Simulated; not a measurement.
# Magnetic state of MnSe from several starts

Wanted: the moments of MnSe and the energy of each order that was tried.

Program: an electronic-structure code. Level of theory: PBEsol with U = 4 eV on Mn d; plane-wave spin-polarised DFT, collinear, default PAW files, self-consistent single point. Results are calculated unless marked as measured.

This is a report of a sequence of runs, with most program output left out.

The database entry behind the starting cell differs from later determinations by our own check (about 0.4 % short), so it need not match the best structure at ambient conditions.

### 1. The structure

The structure is cubic, space group Fm-3m (No. 225). Conventional cell: a = 5.440 Å, b = 5.440 Å, c = 5.440 Å, α = 90.00°, β = 90.00°, γ = 90.00°. Nearest to Mn lie 6 Se at 2.72 Å. Nearest to Se lie 6 Mn at 2.72 Å. Farther neighbours and most contacts between anions are not listed.

### 2. Start 1: ferro +

The density is converged from the given moments; the state reached depends on that start.

All moments start parallel, the simplest order.

Input file input.yaml:

```yaml
crystal:
  lattice:
    - [0.0, 2.72, 2.72]
    - [2.72, 0.0, 2.72]
    - [2.72, 2.72, 0.0]
  atoms:
    - { symbol: Mn, position: [0.0, 0.0, 0.0], spin: 4.5 }
    - { symbol: Se, position: [0.5, 0.5, 0.5] }
magnetization:
  spin_polarized: true
kpoints:
  mp_grid: { grid: [8, 8, 8] }
hamiltonian:
  xc: pbesol
  hubbard: { sites: [{ species: Mn, l: d, u_eff: 4.0 }] }
scf:
  occupations: { method: fermi_dirac, width: 0.1 }
checkpoint:
  write: ground.run
  compress: false
  write_wavefunctions: false
  write_every: 100000
```

Started as:

```
$ dft run input.yaml --threads 4 --pin off --max-ram 8192MiB --backend cpu --events-out ev --progress --plain --runs-dir out
```

Run time: 1.7 s. Hardware: 4 threads of Arm Neoverse V2, shared host; peak memory 0.32 GiB.

Site moment by atom:

| atom | site moment (μB) |
| --- | --- |
| Mn1 | 4.56 |
| Se2 | 0.08 |

The run ends ferromagnetic, with moments up to 4.56 μB.

### 3. Run 2 (antiferro q=(0,1/2,1/2) +−)

Wavevectors q are in fractions of the reciprocal vectors of the first cell as typed.

Opposed moments come next; the k mesh has the same density, so that energies compare.

To compare like with like, the orbital state of the lowest run so far is carried over.

The cell is doubled to 4 atoms to hold this order.

Input file input.yaml:

```yaml
crystal:
  lattice:
    - [0.0, 2.72, 2.72]
    - [5.44, 0.0, 5.44]
    - [5.44, 2.72, 2.72]
  atoms:
    - { symbol: Mn, position: [0.0, 0.0, 0.0], spin: 4.5 }
    - { symbol: Mn, position: [0.0, 0.5, 0.0], spin: -4.5 }
    - { symbol: Se, position: [0.5, 0.0, 0.5] }
    - { symbol: Se, position: [0.5, 0.5, 0.5] }
magnetization:
  spin_polarized: true
kpoints:
  mp_grid: { grid: [8, 4, 8] }
hamiltonian:
  xc: pbesol
  hubbard:
    occupation_matrices:
      a0_more:
        matrix:
          - [0.9923, 0.0, 0.0, 0.0, 0.0]
          - [0.0, 0.998, 0.0, 0.0, 0.0]
          - [0.0, 0.0, 0.998, 0.0, 0.0]
          - [0.0, 0.0, 0.0, 0.9923, 0.0]
          - [0.0, 0.0, 0.0, 0.0, 0.998]
      a0_less:
        matrix:
          - [0.1033, 0.0, 0.0, 0.0, 0.0]
          - [0.0, 0.0229, 0.0, 0.0, 0.0]
          - [0.0, 0.0, 0.0229, 0.0, 0.0]
          - [0.0, 0.0, 0.0, 0.1033, 0.0]
          - [0.0, 0.0, 0.0, 0.0, 0.0229]
    sites:
      - { site: 0, l: d, u_eff: 4.0, starting_ns: [{ spin: up, occupation_matrix: a0_more }, { spin: down, occupation_matrix: a0_less }] }
      - { site: 1, l: d, u_eff: 4.0, starting_ns: [{ spin: up, occupation_matrix: a0_less }, { spin: down, occupation_matrix: a0_more }] }
scf:
  occupations: { method: fermi_dirac, width: 0.1 }
  lower_state_search: "off"
checkpoint:
  write: ground.run
  compress: false
  write_wavefunctions: false
  write_every: 100000
```

It took 4.2 s on 4 threads; peak memory 0.55 GiB; 14 s of CPU time.

Site moment by atom:

| atom | site moment (μB) |
| --- | --- |
| Mn1 | 4.53 |
| Mn2 | -4.53 |
| Se3 | -0.02 |
| Se4 | 0.02 |

The run ends antiferromagnetic, with moments up to 4.53 μB, 4.63 meV an atom below the first run in free energy.

### 4. Order 3, typed as antiferro q=(0,0,1/2) +−

A self-consistent run from these starting moments shows which magnetic state they lead to.

To compare like with like, the orbital state of the lowest run so far is carried over.

This order needs a doubled cell of 4 atoms.

This run holds the same structure in another cell (b 7.693 → 3.847 Å, c 6.663 → 7.693 Å, α 30.0 → 60.0°, β 54.7 → 60.0°).

Input file input.yaml:

```yaml
crystal:
  lattice:
    - [0.0, 2.72, 2.72]
    - [2.72, 0.0, 2.72]
    - [5.44, 5.44, 0.0]
  atoms:
    - { symbol: Mn, position: [0.0, 0.0, 0.0], spin: 4.5 }
    - { symbol: Mn, position: [0.0, 0.0, 0.5], spin: -4.5 }
    - { symbol: Se, position: [0.5, 0.5, 0.25] }
    - { symbol: Se, position: [0.5, 0.5, 0.75] }
magnetization:
  spin_polarized: true
kpoints:
  mp_grid: { grid: [8, 8, 4] }
hamiltonian:
  xc: pbesol
  hubbard:
    occupation_matrices:
      a0_more:
        matrix:
          - [0.9919, 0.0, 0.0, 0.0001, 0.0]
          - [0.0, 0.9975, 0.0, 0.0, 0.0]
          - [0.0, 0.0, 0.998, 0.0, 0.0]
          - [0.0001, 0.0, 0.0, 0.9918, 0.0]
          - [0.0, 0.0, 0.0, 0.0, 0.9975]
      a0_less:
        matrix:
          - [0.1063, 0.0, 0.0, 0.0014, 0.0]
          - [0.0, 0.0253, 0.0, 0.0, 0.0]
          - [0.0, 0.0, 0.0237, 0.0, 0.0]
          - [0.0014, 0.0, 0.0, 0.1046, 0.0]
          - [0.0, 0.0, 0.0, 0.0, 0.0253]
    sites:
      - { site: 0, l: d, u_eff: 4.0, starting_ns: [{ spin: up, occupation_matrix: a0_more }, { spin: down, occupation_matrix: a0_less }] }
      - { site: 1, l: d, u_eff: 4.0, starting_ns: [{ spin: up, occupation_matrix: a0_less }, { spin: down, occupation_matrix: a0_more }] }
scf:
  occupations: { method: fermi_dirac, width: 0.1 }
  lower_state_search: "off"
checkpoint:
  write: ground.run
  compress: false
  write_wavefunctions: false
  write_every: 100000
```

It took 9.2 s on 4 threads; peak memory 0.91 GiB.

Site moment by atom:

| atom | site moment (μB) |
| --- | --- |
| Mn1 | 4.46 |
| Mn2 | -4.46 |
| Se3 | 0.00 |
| Se4 | 0.00 |

The run ends antiferromagnetic, with moments up to 4.46 μB, 18.8 meV an atom below the first run in free energy.

### 5. Start 4: antiferro q=(0,1/2,1/2) +−

An open shell under U can end in several orbital states, so this order is run again from the occupation matrices of the lowest run so far.

Input file input.yaml:

```yaml
crystal:
  lattice:
    - [0.0, 2.72, 2.72]
    - [5.44, 0.0, 5.44]
    - [5.44, 2.72, 2.72]
  atoms:
    - { symbol: Mn, position: [0.0, 0.0, 0.0], spin: 4.5 }
    - { symbol: Mn, position: [0.0, 0.5, 0.0], spin: -4.5 }
    - { symbol: Se, position: [0.5, 0.0, 0.5] }
    - { symbol: Se, position: [0.5, 0.5, 0.5] }
magnetization:
  spin_polarized: true
kpoints:
  mp_grid: { grid: [8, 4, 8] }
hamiltonian:
  xc: pbesol
  hubbard:
    occupation_matrices:
      a0_more:
        matrix:
          - [0.9914, 0.0002, 0.0002, 0.0, -0.0003]
          - [0.0002, 0.9975, 0.0, 0.0003, 0.0]
          - [0.0002, 0.0, 0.9975, -0.0003, 0.0]
          - [0.0, 0.0003, -0.0003, 0.9914, 0.0]
          - [-0.0003, 0.0, 0.0, 0.0, 0.9975]
      a0_less:
        matrix:
          - [0.1223, -0.0005, -0.0005, 0.0, 0.001]
          - [-0.0005, 0.0242, 0.0, -0.0008, 0.0]
          - [-0.0005, 0.0, 0.0242, 0.0008, 0.0]
          - [0.0, -0.0008, 0.0008, 0.1223, 0.0]
          - [0.001, 0.0, 0.0, 0.0, 0.0242]
    sites:
      - { site: 0, l: d, u_eff: 4.0, starting_ns: [{ spin: up, occupation_matrix: a0_more }, { spin: down, occupation_matrix: a0_less }] }
      - { site: 1, l: d, u_eff: 4.0, starting_ns: [{ spin: up, occupation_matrix: a0_less }, { spin: down, occupation_matrix: a0_more }] }
scf:
  occupations: { method: fermi_dirac, width: 0.1 }
  lower_state_search: "off"
checkpoint:
  write: ground.run
  compress: false
  write_wavefunctions: false
  write_every: 100000
```

The job ended after 11 s (4 threads; peak memory 0.92 GiB).

The run ends antiferromagnetic, with moments up to 4.53 μB, 4.63 meV an atom below the first run in free energy.

It ends on the same state as the earlier run of this order.

### 6. Run 5 (ferro +)

The same order again, its shells started from the orbital state of the lowest run.

Changes to input.yaml since step 5:

```diff
@@ -3,8 +3,6 @@
     - [0.0, 2.72, 2.72]
-    - [5.44, 0.0, 5.44]
-    - [5.44, 2.72, 2.72]
+    - [2.72, 0.0, 2.72]
+    - [2.72, 2.72, 0.0]
   atoms:
     - { symbol: Mn, position: [0.0, 0.0, 0.0], spin: 4.5 }
-    - { symbol: Mn, position: [0.0, 0.5, 0.0], spin: -4.5 }
-    - { symbol: Se, position: [0.5, 0.0, 0.5] }
     - { symbol: Se, position: [0.5, 0.5, 0.5] }
@@ -13,3 +11,3 @@
 kpoints:
-  mp_grid: { grid: [8, 4, 8] }
+  mp_grid: { grid: [8, 8, 8] }
 hamiltonian:
@@ -34,3 +32,2 @@
       - { site: 0, l: d, u_eff: 4.0, starting_ns: [{ spin: up, occupation_matrix: a0_more }, { spin: down, occupation_matrix: a0_less }] }
-      - { site: 1, l: d, u_eff: 4.0, starting_ns: [{ spin: up, occupation_matrix: a0_less }, { spin: down, occupation_matrix: a0_more }] }
 scf:
```

Elapsed: 4.2 s, on 4 threads; peak memory 0.49 GiB; 15 s of CPU time.

The run ends ferromagnetic, with moments up to 4.56 μB.

It ends on the same state as the earlier run of this order.

### 7. Energies of the orders

Lowest of the starts tried; no proof of the ground state. Ranking, by row:

| typed order | final state | order kept | energy over the lowest (meV an atom) | energy (meV a magnetic atom) | largest moment (μB) | net moment (μB a cell) | atoms |
| --- | --- | --- | --- | --- | --- | --- | --- |
| antiferro q=(0,0,1/2) +- | antiferromagnetic | yes | 0 | 0 | 4.465 | 0 | 4 |
| antiferro q=(0,1/2,1/2) +- | antiferromagnetic | yes | 14.15 | 28.29 | 4.531 | 0 | 4 |
| ferro + | ferromagnetic | yes | 18.77 | 37.55 | 4.557 | 5 | 2 |

### 8. Do the couplings give these energies?

Couplings from a run on the lowest state (constrained moments), the nearest shells, then any above a tenth of the largest J:

| pair | distance (Å) | mean J (meV) | range within the shell (meV) |
| --- | --- | --- | --- |
| Mn–Mn | 3.85 | 0.0628 | 0.036 |
| Mn–Mn | 5.44 | -1.84 | 0 |
| Mn–Mn | 6.66 | -0.144 | 0.021 |
| Mn–Mn | 7.69 | -0.312 | 0.022 |
| Mn–Mn | 8.60 | -0.0982 | 0 |
| Mn–Mn | 9.42 | -0.0333 | 0.0059 |
| Mn–Mn | 10.18 | 3.1e-4 | 0 |

With E = −Σ J e·e over ordered pairs, summed pair by pair out to 10.88 Å, the orders cost (meV a magnetic atom):

| typed order | self-consistent | from the couplings |
| --- | --- | --- |
| antiferro q=(0,0,1/2) +- | 0.0 | 0.0 |
| antiferro q=(0,1/2,1/2) +- | 28.3 | 20.9 |
| ferro + | 37.5 | 27.6 |

### 9. Summary of results

| Property | Result |
| --- | --- |
| lowest state found | antiferromagnetic (typed antiferro q=(0,0,1/2) +−) |
| largest site moment in that state | 4.46 μB |
| net moment a cell in that state | 0 μB |
| next state | antiferromagnetic, 28.3 meV a magnetic atom higher |

**Reading.** Of the runs that finished, the antiferromagnetic state from the start «antiferro q=(0,0,1/2) +−» lies lowest, with moments up to 4.46 μB, 28 meV a magnetic atom below the next, another antiferromagnetic state. The moments on Mn change by no more than 3 % between the orders, so they keep their size. The couplings rank the orders as the self-consistent runs do; the largest miss is 9.94 meV, on an order at 37.5 meV.

To bear in mind: Only 3 distinct collinear end states were compared; further patterns, canted and longer-period orders are not in the ranking. The cell is a database entry; whether it is the phase that this substance takes at low temperature was not checked, so the results belong to this structure alone. The program's own search for lower states was off in the run that this rests on.

[Logs and program files are shortened in this print: banners, set-up blocks, solver, clock and traceback lines can be left out without a mark of their own.]

[Logs are printed without paths, hosts, clocks, repeated set-up lines and the standing remarks that a program may print on its own settings, such as how far it seeks lower states.]

[Hosts, paths, dates, database ids (printed as entryN), source tags and the programs' standing remarks are cut or masked in the printed files.]

[Where a cell is said to come from a database of computed structures, the database is the Materials Project.]
